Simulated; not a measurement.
# Si_Ga (+1) in a 54-atom cell of GaP (F-43m)

How does the lattice of GaP (F-43m) respond to Si_Ga at charge +1, and which states lie at the filling edge? The model is a cell of 54 host atoms with 1 Ga taken out and 1 Si put in.

Program: an electronic-structure code. Level of theory: plane-wave PAW DFT, r2SCAN and HSE06; relaxation and single points of a defect supercell at fixed charge in a uniform background. Results are calculated unless marked as measured.

Most raw output is cut from this account.

## (1) The structure

The cell holds 54 atoms: 26 Ga, 27 P and 1 Si. Its edges and angles: a = 11.565 Å, b = 11.565 Å, c = 11.565 Å, α = 60.0°, β = 60.0°, γ = 60.0°. It derives from GaP (space group F-43m). Nearest the centre at fractional (0.667, 0.333, 0.667): Si47 at 0.00 Å, P24 at 2.36 Å, P40 at 2.36 Å, P28 at 2.36 Å, P22 at 2.36 Å, Ga41 at 3.85 Å, Ga11 at 3.85 Å, Ga5 at 3.85 Å. The cell carries charge +1.

Coordinates:

```xyz
54
Lattice="0.0000 8.1774 8.1774 8.1774 0.0000 8.1774 8.1774 8.1774 0.0000" Properties=species:S:1:pos:R:3 pbc="T T T"
Ga    0.0000    0.0000    0.0000
P     4.0887    4.0887    4.0887
Ga    2.7258    2.7258    0.0000
P     6.8145    6.8145    4.0887
Ga    5.4517    5.4517    0.0000
P     9.5404    9.5404    4.0887
Ga    2.7258    0.0000    2.7258
P     6.8145    4.0887    6.8145
Ga    5.4516    2.7258    2.7258
P     9.5403    6.8145    6.8145
Ga    8.1774    5.4517    2.7258
P    12.2662    9.5404    6.8145
Ga    5.4517    0.0000    5.4517
P     9.5404    4.0887    9.5404
Ga    8.1774    2.7258    5.4517
P    12.2662    6.8145    9.5404
Ga   10.9033    5.4517    5.4517
P    14.9920    9.5404    9.5404
Ga    0.0000    2.7258    2.7258
P     4.0887    6.8145    6.8145
Ga    2.7258    5.4516    2.7258
P     6.8145    9.5403    6.8145
Ga    5.4517    8.1774    2.7258
P     9.5404   12.2662    6.8145
Ga    2.7258    2.7258    5.4516
P     6.8145    6.8145    9.5403
Ga    5.4516    5.4516    5.4516
P     9.5403    9.5403    9.5403
Ga    8.1774    8.1774    5.4516
P    12.2662   12.2662    9.5403
Ga    5.4517    2.7258    8.1774
P     9.5404    6.8145   12.2662
Ga    8.1774    5.4516    8.1774
P    12.2662    9.5403   12.2662
Ga   10.9033    8.1774    8.1774
P    14.9920   12.2662   12.2662
Ga    0.0000    5.4517    5.4517
P     4.0887    9.5404    9.5404
Ga    2.7258    8.1774    5.4517
P     6.8145   12.2662    9.5404
Ga    5.4517   10.9033    5.4517
P     9.5404   14.9920    9.5404
Ga    2.7258    5.4517    8.1774
P     6.8145    9.5404   12.2662
Ga    5.4516    8.1774    8.1774
P     9.5403   12.2662   12.2662
Si    8.1774   10.9033    8.1774
P    12.2662   14.9920   12.2662
Ga    5.4517    5.4517   10.9033
P     9.5404    9.5404   14.9920
Ga    8.1774    8.1774   10.9033
P    12.2662   12.2662   14.9920
Ga   10.9033   10.9033   10.9033
P    14.9920   14.9920   14.9920
```

Screening for the image-charge correction: ε∞ = 10.68, ε0 = 12.72, computed on the host (DFPT, PBEsol).

The cell's shortest repeat is 11.6 Å.

## (2) Geometry, r2SCAN

Random displacements of about 0.05 Å break the site symmetry at the start, so that the relaxation can reach a distorted minimum if there is one. Forces are taken on a 2×2×2 shifted mesh. The cell holds 1 electron fewer than the neutral one, with a uniform background that keeps it neutral on the whole.

Contents of qp1.relax/input.yaml:

```yaml
crystal:
  lattice:
    - [0.0, 2.7258125, 2.7258125]
    - [2.7258125, 0.0, 2.7258125]
    - [2.7258125, 2.7258125, 0.0]
  atoms:
    - { symbol: Ga, position: [0.0, 0.0, 0.0] }
    - { symbol: P, position: [0.75, 0.75, 0.75] }
  supercell: [3, 3, 3]
  defects: [{ substitution: { at: 46, symbol: Si } }]
total_charge: 1
basis:
  ecutwfc: 500
  xc_grid: 2
hamiltonian:
  xc: r2scan
  pseudopotentials: { kind: paw, paw: { folder: soft_1 } }
kpoints:
  mp_grid: { grid: [2, 2, 2], shift: [0.5, 0.5, 0.5] }
scf:
  occupations: { method: fixed }
  max_iter: 80
output:
  forces: true
  charged_corrections:
    epsilon: 10.68
    static_epsilon: 12.72
    defect_position: [0.666667, 0.333333, 0.666667]
relax:
  f_tol: 0.02
  max_steps: 60
  random_displacement: { amplitude: 0.05, seed: 1367 }
checkpoint:
  write: "../qp1.relax.run"
  compress: false
  write_wavefunctions: true
  write_every: 100000
```

On the command line:

```bash
> dft run input.yaml --threads 32 --pin off --max-ram 84787MiB --backend cuda --events-out ev --progress --plain --runs-dir out --max-vram 78GiB
```

The job ended after 9.9 s (1 × NVIDIA GB200 with 32 threads of Arm Neoverse V2, shared host; peak memory 3 GiB).

Step by step:

```tsv
step	energy less that of the first step (eV)	largest force component (eV/Å)
1	0.0000	1.1945
2	-0.8861	0.3339
3	-0.9893	0.0154
4	-0.9893	0.0154
```

The atoms that moved most (Å, from the sites as typed, ahead of the random displacement, the mean shift of all atoms taken out):

```tsv
atom	dx	dy	dz	length
P28	-0.037	0.038	-0.036	0.064
P40	0.037	-0.037	-0.036	0.064
P24	-0.036	-0.035	0.037	0.062
P22	0.035	0.037	0.036	0.062
Ga53	0.006	0.030	0.005	0.031
Ga11	0.030	0.004	0.005	0.030
Ga9	-0.005	-0.029	0.006	0.030
Ga41	-0.007	0.028	-0.006	0.030
```

The largest force component ends at 0.0154 eV/Å, within the tolerance of 0.02 eV/Å. The energy fell by 0.99 eV, counted from the randomly displaced start.

Neighbours of Si47 at the end:

```tsv
atom	distance (Å)
P40	2.297
P28	2.297
P22	2.298
P24	2.298
Ga29	3.860
Ga5	3.861
Ga35	3.861
Ga25	3.861
Ga37	3.861
Ga51	3.862
Ga11	3.862
Ga45	3.862
Ga9	3.863
Ga53	3.864
Ga41	3.864
Ga43	3.864
```

## (3) Levels and charges at this geometry

This run also reports how far each state near the gap is spread.

Contents of qp1.semi/input.yaml:

```yaml
crystal:
  checkpoint: "../qp1.relax.run"
  host: checkpoint
total_charge: 1
basis:
  ecutwfc: 500
  xc_grid: 2
hamiltonian:
  xc: r2scan
  pseudopotentials: { kind: paw, paw: { folder: soft_1 } }
kpoints:
  mp_grid: { grid: [2, 2, 2], shift: [0.5, 0.5, 0.5] }
scf:
  occupations: { method: fixed }
  max_iter: 80
output:
  forces: true
  charged_corrections:
    epsilon: 10.68
    static_epsilon: 12.72
    defect_position: [0.666667, 0.333333, 0.666667]
  eigenvalues: true
  eigenstates: { localisation: true }
checkpoint:
  read: "../qp1.relax.run"
  write: "../qp1.semi.run"
  compress: false
  write_wavefunctions: false
  write_every: 100000
```

It took 3.4 s on 1 × NVIDIA GB200 with 32 threads; peak memory 2 GiB; 27 s of CPU time.

From eigenstates.tsv, first k-point; energies on the run's zero. The participation number counts the atoms that a state is spread over, of 54; bands count from 0.

```tsv
spin	band	energy (eV)	occupation	participation	largest share on	share
both	232	5.902	2.00	39.7	P10	0.04
both	233	5.947	2.00	43.3	P14	0.04
both	234	6.127	2.00	43.9	P16	0.04
both	235	6.127	2.00	43.9	P44	0.03
both	236	6.696	2.00	41.2	P50	0.04
both	237	6.696	2.00	41.2	P18	0.04
both	238	8.685	0.00	21.6	Si47	0.13
both	239	8.843	0.00	33.6	Si47	0.09
both	240	8.843	0.00	33.7	Si47	0.09
both	241	8.960	0.00	44.9	Si47	0.05
both	242	9.091	0.00	44.9	Si47	0.05
```

Under r2SCAN at the first k-point of a 2×2×2 shifted mesh, the highest filled state is spread over 41 of 54 atoms, and the lowest empty one, 1.99 eV above it, is spread over 22 of 54 atoms.

## (4) Levels and charges at this geometry, HSE06

Exact exchange opens the gap and lessens the self-interaction that spreads bound carriers; this run is a single point, since a relaxation would cost many times more. This run also reports how far each state near the gap is spread.

qp1.hybm/input.yaml, as its differences from qp1.semi/input.yaml of step 3:

```diff
@@ -5,6 +5,6 @@
 basis:
-  ecutwfc: 500
+  ecutwfc: 420
   xc_grid: 2
 hamiltonian:
-  xc: r2scan
+  xc: hse06
   pseudopotentials: { kind: paw, paw: { folder: soft_1 } }
@@ -24,4 +24,3 @@
 checkpoint:
-  read: "../qp1.relax.run"
-  write: "../qp1.semi.run"
+  write: "../qp1.hybm.run"
   compress: false
```

Elapsed: 28 s, on 1 × NVIDIA GB200 with 32 threads; peak memory 4 GiB; 2 min of CPU time.

Under HSE06 at a 2×2×2 shifted mesh the largest force component on this structure is 0.05 eV/Å.

Under HSE06 at the first k-point of a 2×2×2 shifted mesh, the highest filled state is spread over 41 of 54 atoms, and the lowest empty one, 2.44 eV above it, is spread over 22 of 54 atoms.

From the caveats of place-levels on the HSE06 run of this state at a 2×2×2 shifted mesh, each cut to its opening words:

- charge +1: how wide its charge is, is not read beside other atoms or cores, and a band state would take no correction
- charge +1: its alignment with the host at atomic sites is doubtful: the mean over the far sites moves by -0.0737 eV from their farther parts to their nearer, more than [...]

## (5) What came out

```yaml
charge: +1
total_moment: none, the run has no spin polarisation
energy_gained_in_the_first_finished_relaxation_of_this_state_as_set_up: 0.99 eV, from the randomly displaced start
largest_displacement_from_the_ideal_sites_r2scan: 0.06 Å
neighbours_of_si47_r2scan: P 2.30, P 2.30, P 2.30, P 2.30, Ga 3.86, Ga 3.86, Ga 3.86, Ga 3.86, Ga 3.86, Ga 3.86, Ga 3.86, Ga 3.86, Ga 3.86, Ga 3.86 Å
correction_by_place_levels_image_charge_and_alignment_hse06: 0.12 eV
move_of_si47_off_its_site: 0.00 Å
highest_filled_state_at_the_first_k_point_r2scan_2x2x2_shifted_mesh: spread over 41 of 54 atoms
lowest_empty_state_at_the_first_k_point_r2scan_2x2x2_shifted_mesh: 1.99 eV above it, spread over 22 of 54 atoms
highest_filled_state_at_the_first_k_point_hse06_2x2x2_shifted_mesh: spread over 41 of 54 atoms
lowest_empty_state_at_the_first_k_point_hse06_2x2x2_shifted_mesh: 2.44 eV above it, spread over 22 of 54 atoms
```

**Reading.** At charge +1 the cell relaxes by 0.99 eV from its start (a figure that depends in part on that start) in its first finished relaxation; after the last one (r2SCAN) atoms stand up to 0.06 Å from the ideal sites; at the first k-point (r2SCAN, 2×2×2 shifted mesh) the highest filled state is spread over 41 of 54 atoms and the lowest empty one lies 1.99 eV above it. place-levels (HSE06) holds charge +1 at 0 μB, and puts (+1/0) at 2.10 eV above the valence top, with a gap of 2.29 eV. The energy fell by 0.989 eV from the randomly displaced start; against the sites as typed, P28 ends farthest off, by 0.06 Å, once the mean shift is taken out. Keep in mind (r2SCAN results): r2SCAN makes the gap too small and tends to spread out bound carriers.

[Logs are printed without paths, hosts, clocks, repeated set-up lines and the standing remarks that a program may print on its own settings, such as how far it seeks lower states.]

[Hosts, paths, dates, database ids (printed as entryN), source tags and the programs' standing remarks are cut or masked in the printed files.]

[A defect's name tells the site on which it was built; relaxed atoms can leave that site.]

[For some hosts the program warned that the k-mesh of the response run may be too coarse for force constants and the static dielectric constant; such warnings are not shown here.]
